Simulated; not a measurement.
# The substitutional impurity Lu_Zn in ZnS (F-43m) at charge −1

One charge state (−1) of a substitutional impurity in ZnS (F-43m), run in a cell of 54 host atoms with 1 Zn taken out and 1 Lu put in.

Calculated with an electronic-structure code; plane-wave PAW DFT, r2SCAN; relaxation and single points of a defect supercell at fixed charge in a uniform background.

## 1. Set-up

The cell holds 54 atoms: 26 Zn, 27 S and 1 Lu. Its edges and angles: a = 11.435 Å, b = 11.435 Å, c = 11.435 Å, α = 60.0°, β = 60.0°, γ = 60.0°. It derives from ZnS (space group F-43m). Nearest the centre at fractional (0.667, 0.333, 0.667): Lu47 at 0.00 Å, S22 at 2.33 Å, S40 at 2.33 Å, S24 at 2.33 Å, S28 at 2.33 Å, Zn43 at 3.81 Å, Zn35 at 3.81 Å, Zn11 at 3.81 Å. The cell carries charge −1.

Known beforehand: the electronic dielectric constant, 6.09, and the static one, 9.21, computed on the host (DFPT, PBEsol, on the r2SCAN cell), and a cell off the functional's own equilibrium shifts the ionic part.

The cell's shortest repeat is 11.4 Å.

The run is spin-polarised, with the moment locked to 2 μB.

## 2. Geometry, r2SCAN

Each atom starts 0.05 Å or so off its site in a random direction: a symmetric start keeps its symmetry, and would miss off-centre moves and Jahn–Teller distortions. Forces are taken at one point at (¼, ¼, ¼). The cell holds 1 electron more than the neutral one, with a uniform background that keeps it neutral on the whole. The moment is locked at 2 μB to get this spin state; other moments, where tried, are runs of their own.

Input file qm1_M2.relax/input.yaml:

```yaml
crystal:
  lattice:
    - [0.0, 8.08548368, 8.08548368]
    - [8.08548368, 0.0, 8.08548368]
    - [8.08548368, 8.08548368, 0.0]
  atoms:
    - { symbol: Zn, position: [0.0, 0.0, 0.0] }
    - { symbol: S, position: [0.25, 0.25, 0.25] }
    - { symbol: Zn, position: [0.0, 0.0, 0.33333333] }
    - { symbol: S, position: [0.25, 0.25, 0.58333333] }
    - { symbol: Zn, position: [0.0, 0.0, 0.66666667] }
    - { symbol: S, position: [0.25, 0.25, 0.91666667] }
    - { symbol: Zn, position: [0.0, 0.33333333, 0.0] }
    - { symbol: S, position: [0.25, 0.58333333, 0.25] }
    - { symbol: Zn, position: [0.0, 0.33333333, 0.33333333] }
    - { symbol: S, position: [0.25, 0.58333333, 0.58333333] }
    - { symbol: Zn, position: [0.0, 0.33333333, 0.66666667] }
    - { symbol: S, position: [0.25, 0.58333333, 0.91666667] }
    - { symbol: Zn, position: [0.0, 0.66666667, 0.0] }
    - { symbol: S, position: [0.25, 0.91666667, 0.25] }
    - { symbol: Zn, position: [0.0, 0.66666667, 0.33333333] }
    - { symbol: S, position: [0.25, 0.91666667, 0.58333333] }
    - { symbol: Zn, position: [0.0, 0.66666667, 0.66666667] }
    - { symbol: S, position: [0.25, 0.91666667, 0.91666667] }
    - { symbol: Zn, position: [0.33333333, 0.0, 0.0] }
    - { symbol: S, position: [0.58333333, 0.25, 0.25] }
    - { symbol: Zn, position: [0.33333333, 0.0, 0.33333333] }
    - { symbol: S, position: [0.58333333, 0.25, 0.58333333] }
    - { symbol: Zn, position: [0.33333333, 0.0, 0.66666667] }
    - { symbol: S, position: [0.58333333, 0.25, 0.91666667] }
    - { symbol: Zn, position: [0.33333333, 0.33333333, 0.0] }
    - { symbol: S, position: [0.58333333, 0.58333333, 0.25] }
    - { symbol: Zn, position: [0.33333333, 0.33333333, 0.33333333] }
    - { symbol: S, position: [0.58333333, 0.58333333, 0.58333333] }
    - { symbol: Zn, position: [0.33333333, 0.33333333, 0.66666667] }
    - { symbol: S, position: [0.58333333, 0.58333333, 0.91666667] }
    - { symbol: Zn, position: [0.33333333, 0.66666667, 0.0] }
    - { symbol: S, position: [0.58333333, 0.91666667, 0.25] }
    - { symbol: Zn, position: [0.33333333, 0.66666667, 0.33333333] }
    - { symbol: S, position: [0.58333333, 0.91666667, 0.58333333] }
    - { symbol: Zn, position: [0.33333333, 0.66666667, 0.66666667] }
    - { symbol: S, position: [0.58333333, 0.91666667, 0.91666667] }
    - { symbol: Zn, position: [0.66666667, 0.0, 0.0] }
    - { symbol: S, position: [0.91666667, 0.25, 0.25] }
    - { symbol: Zn, position: [0.66666667, 0.0, 0.33333333] }
    - { symbol: S, position: [0.91666667, 0.25, 0.58333333] }
    - { symbol: Zn, position: [0.66666667, 0.0, 0.66666667] }
    - { symbol: S, position: [0.91666667, 0.25, 0.91666667] }
    - { symbol: Zn, position: [0.66666667, 0.33333333, 0.0] }
    - { symbol: S, position: [0.91666667, 0.58333333, 0.25] }
    - { symbol: Zn, position: [0.66666667, 0.33333333, 0.33333333] }
    - { symbol: S, position: [0.91666667, 0.58333333, 0.58333333] }
    - { symbol: Lu, position: [0.66666667, 0.33333333, 0.66666667] }
    - { symbol: S, position: [0.91666667, 0.58333333, 0.91666667] }
    - { symbol: Zn, position: [0.66666667, 0.66666667, 0.0] }
    - { symbol: S, position: [0.91666667, 0.91666667, 0.25] }
    - { symbol: Zn, position: [0.66666667, 0.66666667, 0.33333333] }
    - { symbol: S, position: [0.91666667, 0.91666667, 0.58333333] }
    - { symbol: Zn, position: [0.66666667, 0.66666667, 0.66666667] }
    - { symbol: S, position: [0.91666667, 0.91666667, 0.91666667] }
  host:
    repeats: [3, 3, 3]
    atoms:
      - { symbol: Zn, position: [0.0, 0.0, 0.0] }
      - { symbol: S, position: [0.75, 0.75, 0.75] }
total_charge: -1
basis:
  ecutwfc: 500
  xc_grid: 2
hamiltonian:
  xc: r2scan
  pseudopotentials: { kind: paw, paw: { folder: soft_1 } }
kpoints:
  mp_grid: { grid: [1, 1, 1], shift: [0.25, 0.25, 0.25] }
magnetization:
  spin_polarized: true
  initial_magnetization: 2
  spin_locking: { lock_magnetization: hard }
scf:
  occupations: { method: fixed }
  max_iter: 60
output:
  forces: true
  charged_corrections:
    epsilon: 6.09
    static_epsilon: 9.21
    defect_position: [0.666667, 0.333333, 0.666667]
relax:
  f_tol: 0.02
  max_steps: 80
  random_displacement: { amplitude: 0.05, seed: 9300 }
checkpoint:
  write: "../qm1_M2.relax.run"
  compress: false
  write_wavefunctions: true
  write_every: 100000
```

Run with:

```console
$ dft run input.yaml --threads 4 --pin off --max-ram 15073MiB --backend cpu --events-out ev --progress --plain --runs-dir out
```

Numbers of over 12 decimals in the logs are rounded to 6 here.

The program printed:

```text
[... repeated set-up lines and file paths are left out, and long positions are rounded to six places ...]
Warning: This run holds its total moment fixed (magnetization.spin_locking.lock_magnetization: hard) and mixes its density by anderson or broyden (scf.mixing.algorithm, typed or taken by auto). [...]
Engine: dft, aarch64-unknown-linux-gnu
Pseudopotentials: kind: paw
Pseudopotential: Zn, paw, valence charge 12, recommended cutoff 500 eV (meta_gga), soft_1/Zn.paw
Pseudopotential: S, paw, valence charge 6, recommended cutoff 500 eV (meta_gga), soft_1/S.paw
Pseudopotential: Lu, paw, valence charge 25, recommended cutoff 500 eV (meta_gga), soft_1/Lu.paw
Functional definition: r2SCAN
  parameter k0 = 0.174
  parameter k1 = 0.065
  parameter a1 = 4.9479
  exchange = r2scan_x(k0 = k0, k1 = k1, a1 = a1)
  correlation = r2scan_c
Crystal: 54 atoms, lattice volume = 1057.178 Å³
Basis set: ecut = 500 eV, 26813 PW (Γ), exchange–correlation on 180×180×180 points (8 copies of the dense FFT grid, shifted against one another)
Bands: 305, of which v1, the nominal top of the filled ones, is band 250 counted from 1 (249 counted from 0)
Symmetry: 1 space group operations
k-points: 1
Non-local potential: Zn, projectors of the file, l = 0: 2, l = 1: 2, l = 2: 3, l = 3: 1
Non-local potential: S, projectors of the file, l = 0: 2, l = 1: 2, l = 2: 1
Non-local potential: Lu, projectors of the file, l = 0: 3, l = 1: 2, l = 2: 2, l = 3: 3
PAW form: soft (Blöchl's): semilocal exchange-correlation on the pseudo side does not see the compensation charge
PAW frozen core: Zn, regenerated for the run's functional (the file was generated under x = pbe(κ = 0.804, μ = 0.219515), c = pbe(β = 0.066725))
PAW frozen core: S, regenerated for the run's functional (the file was generated under x = pbe(κ = 0.804, μ = 0.219515), c = pbe(β = 0.066725))
PAW frozen core: Lu, regenerated for the run's functional (the file was generated under x = pbe(κ = 0.804, μ = 0.219515), c = pbe(β = 0.066725))
PAW one-centre angular grid: Zn, 590 points (default); XC on 160 Gauss nodes
PAW one-centre angular grid: S, 302 points (default); XC on 160 Gauss nodes
PAW one-centre angular grid: Lu, 974 points (default); XC on 160 Gauss nodes
Initial density: superposition of atomic densities (chi_scale 0.1, normalization cell, long waves kept (reshape's long-wave potential 0.18 eV rms))
Starting moments: Σ|m| = 2 μB on 54 of 54 sites
Initial wavefunctions: pseudopotential atomic-orbital guess
Functional: x = r2scan, c = r2scan; τ floored in thin density (d = 2e-4 eV/Å³)
SCF iter   1: F=—  HF=-125718.117353 eV  |F-HF|=—  |Δ(HF+E_count)|=         —  Δρ=2.86e-2 (↑2.86e-2 ↓2.63e-2)  dr2=6.55e1  dr2_τ=4.94e-1  dr2_m=3.46e-1  M=2.000 μB ∫|m|=2.064 μB  β_m=1.20  ethr=3.10e-3  ⟨swp⟩=6.0  Hψ=2206  notcnv=0  defer=102
preconditioner: auto → Resta (q_TF=auto, 2.408 Å⁻¹)  ε∞=5.8  [insulator: Δε(μ)=0.934 eV  Ē_g=11.559 eV  n_scr=258 (ndim 8)  ℏωp=25.3 eV  f_vac=0.000  ε∞_Penn≈5.8]
spin=Collinear: Resta preconditioning applied to the charge; magnetization (m = ρ↑ − ρ↓) channel mixes plain (no charge-response kernel on spin).
SCF iter   2: F=—  HF=-125710.543349 eV  |F-HF|=—  |Δ(HF+E_count)|=    7.57e0  Δρ=1.65e-2 (↑1.58e-2 ↓1.65e-2)  dr2=2.11e1  dr2_τ=5.53e-2  dr2_m=2.65e-2  M=2.000 μB ∫|m|=2.169 μB  β_m=1.20  ethr=3.10e-3  ⟨swp⟩=4.5  Hψ=1193  notcnv=0  defer=105  κ⁻¹=1.0e0(r=1)
SCF iter   3: F=—  HF=-125707.884018 eV  |F-HF|=—  |Δ(HF+E_count)|=    2.66e0  Δρ=7.78e-3 (↑7.78e-3 ↓7.26e-3)  dr2=1.72e0  dr2_τ=1.98e-2  dr2_m=1.04e-1  M=2.000 μB ∫|m|=2.207 μB  β_m=1.20  ethr=3.10e-3  ⟨swp⟩=4.5  Hψ=1452  notcnv=0  defer=106  κ⁻¹=5.9e-2(r=2)
SCF iter   4: F=—  HF=-125708.279681 eV  |F-HF|=—  |Δ(HF+E_count)|=   3.96e-1  Δρ=4.98e-3 (↑4.78e-3 ↓4.98e-3)  dr2=8.77e-1  dr2_τ=2.82e-3  dr2_m=6.47e-3  M=2.000 μB ∫|m|=2.110 μB  β_m=1.20  ethr=3.44e-4  ⟨swp⟩=4.5  Hψ=1187  notcnv=0  defer=106  κ⁻¹=1.0e-2(r=3)
SCF iter   5: F=—  HF=-125708.370843 eV  |F-HF|=—  |Δ(HF+E_count)|=   9.12e-2  Δρ=2.89e-3 (↑2.89e-3 ↓2.67e-3)  dr2=2.78e-1  dr2_τ=1.26e-3  dr2_m=4.69e-3  M=2.000 μB ∫|m|=2.098 μB  β_m=1.20  ethr=1.75e-4  ⟨swp⟩=3.5  Hψ=1020  notcnv=0  defer=106  κ⁻¹=4.5e-3(r=4)
SCF iter   6: F=—  HF=-125708.426080 eV  |F-HF|=—  |Δ(HF+E_count)|=   5.52e-2  Δρ=1.15e-3 (↑1.15e-3 ↓1.10e-3)  dr2=3.72e-2  dr2_τ=3.56e-4  dr2_m=1.08e-3  M=2.000 μB ∫|m|=2.109 μB  β_m=1.20  ethr=5.57e-5  ⟨swp⟩=3.0  Hψ=1177  notcnv=0  defer=106  κ⁻¹=8.4e-4(r=5)
SCF iter   7: F=—  HF=-125708.429536 eV  |F-HF|=—  |Δ(HF+E_count)|=   3.46e-3  Δρ=7.86e-4 (↑7.86e-4 ↓7.46e-4)  dr2=1.77e-2  dr2_τ=1.03e-4  dr2_m=1.06e-4  M=2.000 μB ∫|m|=2.108 μB  β_m=1.20  ethr=7.45e-6  ⟨swp⟩=3.5  Hψ=1017  notcnv=0  defer=106  κ⁻¹=1.4e-4(r=6)
SCF iter   8: F=—  HF=-125708.429793 eV  |F-HF|=—  |Δ(HF+E_count)|=   2.57e-4  Δρ=3.21e-4 (↑3.11e-4 ↓3.21e-4)  dr2=3.58e-3  dr2_τ=1.93e-5  dr2_m=3.50e-5  M=2.000 μB ∫|m|=2.107 μB  β_m=1.20  ethr=3.55e-6  ⟨swp⟩=3.0  Hψ=1016  notcnv=0  defer=106  κ⁻¹=3.3e-5(r=7)
SCF iter   9: F=—  HF=-125708.431366 eV  |F-HF|=—  |Δ(HF+E_count)|=   1.57e-3  Δρ=1.75e-4 (↑1.70e-4 ↓1.75e-4)  dr2=1.08e-3  dr2_τ=5.32e-6  dr2_m=1.09e-5  M=2.000 μB ∫|m|=2.105 μB  β_m=1.20  ethr=7.16e-7  ⟨swp⟩=2.0  Hψ=1114  notcnv=0  defer=106  κ⁻¹=9.2e-6(r=8)
SCF iter  10: F=—  HF=-125708.431744 eV  |F-HF|=—  |Δ(HF+E_count)|=   3.78e-4  Δρ=1.14e-4 (↑1.14e-4 ↓1.13e-4)  dr2=4.60e-4  dr2_τ=3.43e-6  dr2_m=2.88e-6  M=2.000 μB ∫|m|=2.105 μB  β_m=1.20  ethr=2.16e-7  ⟨swp⟩=2.5  Hψ=997  notcnv=0  defer=106  κ⁻¹=5.8e-6(r=8)
SCF iter  11: F=—  HF=-125708.431893 eV  |F-HF|=—  |Δ(HF+E_count)|=   1.49e-4  Δρ=5.75e-5 (↑5.31e-5 ↓5.75e-5)  dr2=1.16e-4  dr2_τ=6.39e-7  dr2_m=2.68e-6  M=2.000 μB ∫|m|=2.105 μB  β_m=1.20  ethr=9.19e-8  ⟨swp⟩=2.5  Hψ=997  notcnv=0  defer=106  κ⁻¹=7.6e-5(r=8)
SCF iter  12: F=—  HF=-125708.431919 eV  |F-HF|=—  |Δ(HF+E_count)|=   2.60e-5  Δρ=4.26e-5 (↑4.26e-5 ↓3.15e-5)  dr2=5.43e-5  dr2_τ=2.27e-7  dr2_m=1.28e-6  M=2.000 μB ∫|m|=2.105 μB  β_m=1.20  ethr=2.32e-8  ⟨swp⟩=2.5  Hψ=997  notcnv=0  defer=106  κ⁻¹=4.0e-5(r=8)
SCF iter  13: F=—  HF=-125708.431925 eV  |F-HF|=—  |Δ(HF+E_count)|=   6.26e-6  Δρ=3.45e-5 (↑3.45e-5 ↓2.72e-5)  dr2=3.77e-5  dr2_τ=9.88e-8  dr2_m=3.37e-7  M=2.000 μB ∫|m|=2.105 μB  β_m=1.20  ethr=1.09e-8  ⟨swp⟩=2.5  Hψ=1007  notcnv=0  defer=106  κ⁻¹=1.1e-5(r=8)
SCF iter  14: F=—  HF=-125708.431927 eV  |F-HF|=—  |Δ(HF+E_count)|=   1.34e-6  Δρ=2.23e-5 (↑2.23e-5 ↓2.11e-5)  dr2=1.88e-5  dr2_τ=6.79e-8  dr2_m=1.33e-7  M=2.000 μB ∫|m|=2.105 μB  β_m=1.20  ethr=7.54e-9  ⟨swp⟩=2.5  Hψ=1009  notcnv=0  defer=106  κ⁻¹=8.5e-5(r=8)
[...]
SCF iter   4: F=—  HF=-125710.204074 eV  |F-HF|=—  |Δ(HF+E_count)|=   4.15e-5  Δρ=2.51e-5 (↑2.30e-5 ↓2.51e-5)  dr2=1.77e-5  dr2_τ=8.11e-8  dr2_m=2.69e-7  M=2.000 μB ∫|m|=2.108 μB  β_m=1.20  ethr=2.79e-8  ⟨swp⟩=2.0  Hψ=1014  notcnv=0  defer=98  κ⁻¹=2.8e-3(r=3)
SCF iter   5: F=—  HF=-125710.204764 eV  |F-HF|=—  |Δ(HF+E_count)|=   6.91e-4  Δρ=1.47e-5 (↑1.47e-5 ↓1.42e-5)  dr2=8.13e-6  dr2_τ=2.46e-8  dr2_m=3.24e-8  M=2.000 μB ∫|m|=2.108 μB  β_m=1.20  ethr=3.53e-9  ⟨swp⟩=2.0  Hψ=796  notcnv=0  defer=96  κ⁻¹=1.6e-3(r=4)
SCF iter   6: F=—  HF=-125710.204766 eV  |F-HF|=—  |Δ(HF+E_count)|=   1.43e-6  Δρ=4.16e-6 (↑3.98e-6 ↓4.16e-6)  dr2=7.62e-7  dr2_τ=3.66e-9  dr2_m=1.79e-8  M=2.000 μB ∫|m|=2.108 μB  β_m=1.20  ethr=1.63e-9  ⟨swp⟩=2.0  Hψ=1014  notcnv=0  defer=96  κ⁻¹=2.0e-4(r=5)
SCF iter   7: F=—  HF=-125710.204766 eV  |F-HF|=—  |Δ(HF+E_count)|=   1.54e-7  Δρ=3.35e-6 (↑3.35e-6 ↓3.18e-6)  dr2=3.70e-7  dr2_τ=1.29e-9  dr2_m=1.17e-9  M=2.000 μB ∫|m|=2.108 μB  β_m=1.20  ethr=1.52e-10  ⟨swp⟩=2.0  Hψ=1012  notcnv=0  defer=96  κ⁻¹=4.9e-5(r=6)
SCF iter   8: F=—  HF=-125710.204766 eV  |F-HF|=—  |Δ(HF+E_count)|=   8.97e-8  Δρ=1.54e-6 (↑1.45e-6 ↓1.54e-6)  dr2=5.92e-8  dr2_τ=4.66e-10  dr2_m=1.34e-9  M=2.000 μB ∫|m|=2.108 μB  β_m=1.20  ethr=2.00e-11  ⟨swp⟩=3.5  Hψ=2633  notcnv=0  κ⁻¹=1.7e-5(r=7)
SCF iter   9: F=-125710.204766 eV  HF=-125710.204766 eV  |F-HF|=2.79e-9  |Δ(HF+E_count)|=   2.84e-8  Δρ=5.86e-7 (↑5.44e-7 ↓5.86e-7)  dr2=1.16e-8  dr2_τ=5.43e-11  dr2_m=7.59e-11  M=2.000 μB ∫|m|=2.108 μB  ethr=1.18e-11  ⟨swp⟩=4.5  Hψ=2120  notcnv=0
SCF 19 converged in 9 iterations: F = -125710.204766 eV  dr2 = 1.16e-8
relax step  19: F+E_penalty+E_count = -125710.20476614 eV  Δ(F+E_penalty+E_count) = -6.691e-4 eV  max|allowed force component| = 1.127e-2 eV/Å  Δτ_max = 0.0129 Å  (9 SCF iters, accepted)
NSCF: frozen V_eff on 1 k-points
the band table was solved once a step of the walk had ended and its energy, with any forces and stress, was formed, with the checks that follow a solve (2676 applications of the Hamiltonian). They found nothing against the state; [...]
iter 1 solved again at ethr=2.33e-12 eV; its pass at ethr=3.10e-3 eV (dr2=1.16e-8 eV) is discarded
SCF iter   1: F=—  HF=-125710.204766 eV  |F-HF|=—  |Δ(HF+E_count)|=         —  Δρ=5.86e-7 (↑5.44e-7 ↓5.86e-7)  dr2=1.16e-8  dr2_τ=5.43e-11  dr2_m=7.59e-11  M=2.000 μB ∫|m|=2.108 μB  β_m=1.20  ethr=2.33e-12  ⟨swp⟩=2.0  Hψ=2193  notcnv=0
SCF iter   2: F=-125710.204766 eV  HF=-125710.204766 eV  |F-HF|=2.07e-9  |Δ(HF+E_count)|=   2.07e-9  Δρ=4.23e-7 (↑4.17e-7 ↓4.23e-7)  dr2=7.25e-9  dr2_τ=2.50e-11  dr2_m=4.60e-12  M=2.000 μB ∫|m|=2.108 μB  ethr=2.32e-12  ⟨swp⟩=3.5  Hψ=1619  notcnv=0
SCF 20 converged in 2 iterations: F = -125710.204766 eV  dr2 = 7.25e-9
NSCF: frozen V_eff on 1 k-points
the band table was solved once a step of the walk had ended and its energy, with any forces and stress, was formed, with the checks that follow a solve (1938 applications of the Hamiltonian). They found nothing against the state; [...]
SCF converged after 2 iterations
Stability not checked: this state was not tested for a lower state beside it, because the mixer in use, unlike msr1, does not test its closes by its own steps (another_mixer; see scf.mixing.algorithm and scf.lower_state_search)
Magnetization: 2.0000 μB (251.0000 up, 249.0000 down)
Absolute magnetization: 2.1366 μB (∫|ρ↑−ρ↓|, with the PAW one-centre terms)
Spin contamination: 0.0036 ħ² per cell (⟨S²⟩ above its minimum at these occupations)
Per-site moments (μB) at R_I (Å): [(0.00834031, 0.953240), (0.00986904, 0.947134), (0.00843052, 0.956152), [... 51 left out ...]
Free energy (F): -125710.204766 eV
Harris-Foulkes:  -125710.204766 eV  (|F-HF|=2.07e-9)
Internal energy: -125710.204766 eV  (E = F + TS)
E sigma→0 (E₀):  -125710.204766 eV
Fermi energy:    9.035484 (↑ 9.085894, ↓ 5.793204) eV
--- Per-component energies (eV) ---
  E_band       = -81.939662
  E_kinetic    = 7109.742016
  E_local      = -67296.610004  (includes V_loc(G=0)·N_el)
  E_nonlocal   = 23094.135948
  E_hartree    = 26098.179019
  E_xc         = -4309.694689
  E_vxc        = -4052.277858  (∫ρ·V_xc dr)
  E_paw        = -73913.945574  (= ΣΔE_a)
  E_vpaw       = -11332.361550  (= ΣTr[D̂ρ^β])
  E_aug_tail   = 0.001835  (compensation charges beyond the density's cutoff)
  E_vtau       = 199.072621  (kinetic-family band-sum trace: ∫τ·v_τ [+ j·A + Jᵃ·Aᵃ] dr)
  E_ewald      = -36484.974683
  E_core_change = -7.038635  (= ΣΔE_core)
  E_smearing   = -0.000000  (= −TS)
  E_closure    = -0.000000  (closes the sum)
  E_deformation_potential = -12.251327  (in the stress; not in F)
  Σ components = -125710.204766   (vs F -125710.204766, Δ=0.00e0)
--- Forces (eV/Å), atoms counted from 1 ---
  atom   1  Zn    -0.00141019    -0.00246492    -0.00026595
  atom   2  S     -0.00038971     0.00090360    -0.00348163
  [... 8 atoms left out ...]
  atom  11  Zn    -0.00232578    -0.00250158    -0.00326043
  [... 10 atoms left out ...]
  atom  22  S     -0.00264244     0.00289976    -0.00055651
  [... 1 atom left out ...]
  atom  24  S     -0.00273560     0.00274442    -0.00318790
  atom  25  Zn     0.00056392    -0.00350961    -0.00241249
  [... 2 atoms left out ...]
  atom  28  S     -0.00402088     0.00332925    -0.00356077
  [... 6 atoms left out ...]
  atom  35  Zn    -0.00240989     0.00134503    -0.00131062
  [... 4 atoms left out ...]
  atom  40  S      0.00105816     0.00180969    -0.00381531
  [... 2 atoms left out ...]
  atom  43  Zn     0.00058772     0.00092736     0.00122490
  [... 3 atoms left out ...]
  atom  47  Lu     0.00011894     0.00113036     0.00228772
  [... 5 atoms left out ...]
  atom  53  Zn     0.00022562     0.00057785     0.00022304
  [... 1 atom left out ...]
  max |Σ_I F_I| component: 7.39e-4 eV/Å
--- Charged-cell corrections in eV (Makov–Payne, q = -1.000 e, ε = 9.210) ---
  F (periodic)     = -125710.204766  (uncorrected; the corrections below are reported, never added to it)
  E_corr1          = +0.221642  (monopole, q²α_M/2εL)
  F Makov-Payne    = -125709.983124  (F + E_corr1; no measured alignment; for a localised charge, not one spread in a band: unchecked)
  no potential alignment in this run, which stands beside a crystal: run the host's input off dft write-host-input, and read the two finished runs by dft place-levels (neither reads a slab, a wire or a sheet, whose cell leaves a vacuum)
--- Band table (eV) ---
  k-point 0 ↑: bands = ["-50.7053", "-20.8706", "-20.8308", "-20.7771", [... 297 left out ...] "12.9791", "13.0892", "13.1305", "13.1697"]
  k-point 0 ↓: bands = ["-50.6444", "-20.8318", "-20.7544", "-20.6148", [... 297 left out ...] "13.0268", "13.1379", "13.1752", "13.2239"]
--- Relaxed structure (19 steps of the walk, 16 accepted, 0 SCFs on fresh bases) ---
  F+E_penalty+E_count = -125710.20476614 eV   max|allowed force component| = 1.127e-2 eV/Å
  atoms:
    - { symbol: Zn, position: [0.001007, -0.000590, 0.001803] }
    - { symbol: S, position: [0.255687, 0.250197, 0.246314] }
    [... 8 atoms left out ...]
    - { symbol: Zn, position: [0.009849, 0.340973, 0.664964] }
    [... 10 atoms left out ...]
    - { symbol: S, position: [0.578466, 0.243359, 0.573360] }
    [... 1 atom left out ...]
    - { symbol: S, position: [0.577548, 0.242715, 0.939340] }
    - { symbol: Zn, position: [0.329428, 0.336335, 0.000436] }
    [... 2 atoms left out ...]
    - { symbol: S, position: [0.578955, 0.585472, 0.585229] }
    [... 6 atoms left out ...]
    - { symbol: Zn, position: [0.325728, 0.677090, 0.665517] }
    [... 4 atoms left out ...]
    - { symbol: S, position: [0.952714, 0.260203, 0.557798] }
    [... 2 atoms left out ...]
    - { symbol: Zn, position: [0.669619, 0.335256, 0.004123] }
    [... 3 atoms left out ...]
    - { symbol: Lu, position: [0.688408, 0.304716, 0.670566] }
    [... 5 atoms left out ...]
    - { symbol: Zn, position: [0.665876, 0.666937, 0.667283] }
    [... 1 atom left out ...]
```

Elapsed: 26 min, on 4 threads of Arm Neoverse V2, shared host; peak memory 5.1 GiB.

Relaxation path:

```csv
step,energy less that of the first step (eV),largest force component (eV/Å)
1,0.0000,2.6552
2,-1.4342,0.4349
3,-1.6238,0.2101
4,-1.6688,0.3142
5,-1.6872,0.1303
6,-1.6988,0.0472
7,-1.6838,0.3067
8,-1.7015,0.0255
9,-1.7023,0.0512
10,-1.7040,0.0437
11,-1.6932,0.2725
12,-1.7105,0.0558
13,-1.7234,0.0819
14,-1.7280,0.1565
15,-1.7248,0.2636
16,-1.7660,0.0687
17,-1.7710,0.0381
18,-1.7722,0.0347
19,-1.7728,0.0113
```

Relaxation steps 7, 11, 15 were tried and not accepted.

The atoms that moved most (Å, from the sites as typed, ahead of the random displacement, the mean shift of all atoms taken out):

```csv
atom,dx,dy,dz,length
Zn5,0.318,-0.287,-0.261,0.502
S40,-0.129,0.086,0.372,0.403
Lu47,-0.205,0.208,-0.058,0.298
S24,0.119,0.137,-0.108,0.211
S22,-0.140,-0.119,-0.095,0.207
Zn9,-0.088,-0.077,0.159,0.197
S16,0.111,-0.107,-0.123,0.197
Zn11,0.043,0.067,0.139,0.160
```

The largest force component ends at 0.0113 eV/Å, within the tolerance of 0.02 eV/Å. The energy fell by 1.77 eV, counted from the randomly displaced start.

Neighbours of Lu47 at the end:

```csv
atom,distance (Å)
S40,2.505
S22,2.523
S24,2.526
S28,2.626
Zn5,3.098
Zn37,3.714
Zn41,3.721
Zn11,3.866
Zn43,3.893
Zn9,3.899
Zn45,3.904
```

(Part 1 of 2 ends here.)

[Logs are printed without paths, hosts, clocks, repeated set-up lines and the standing remarks that a program may print on its own settings, such as how far it seeks lower states.]

[Hosts, paths, dates, database ids (printed as entryN), source tags and the programs' standing remarks are cut or masked in the printed files.]

[A defect's name tells the site on which it was built; relaxed atoms can leave that site.]

[For some hosts the program warned that the k-mesh of the response run may be too coarse for force constants and the static dielectric constant; such warnings are not shown here.]
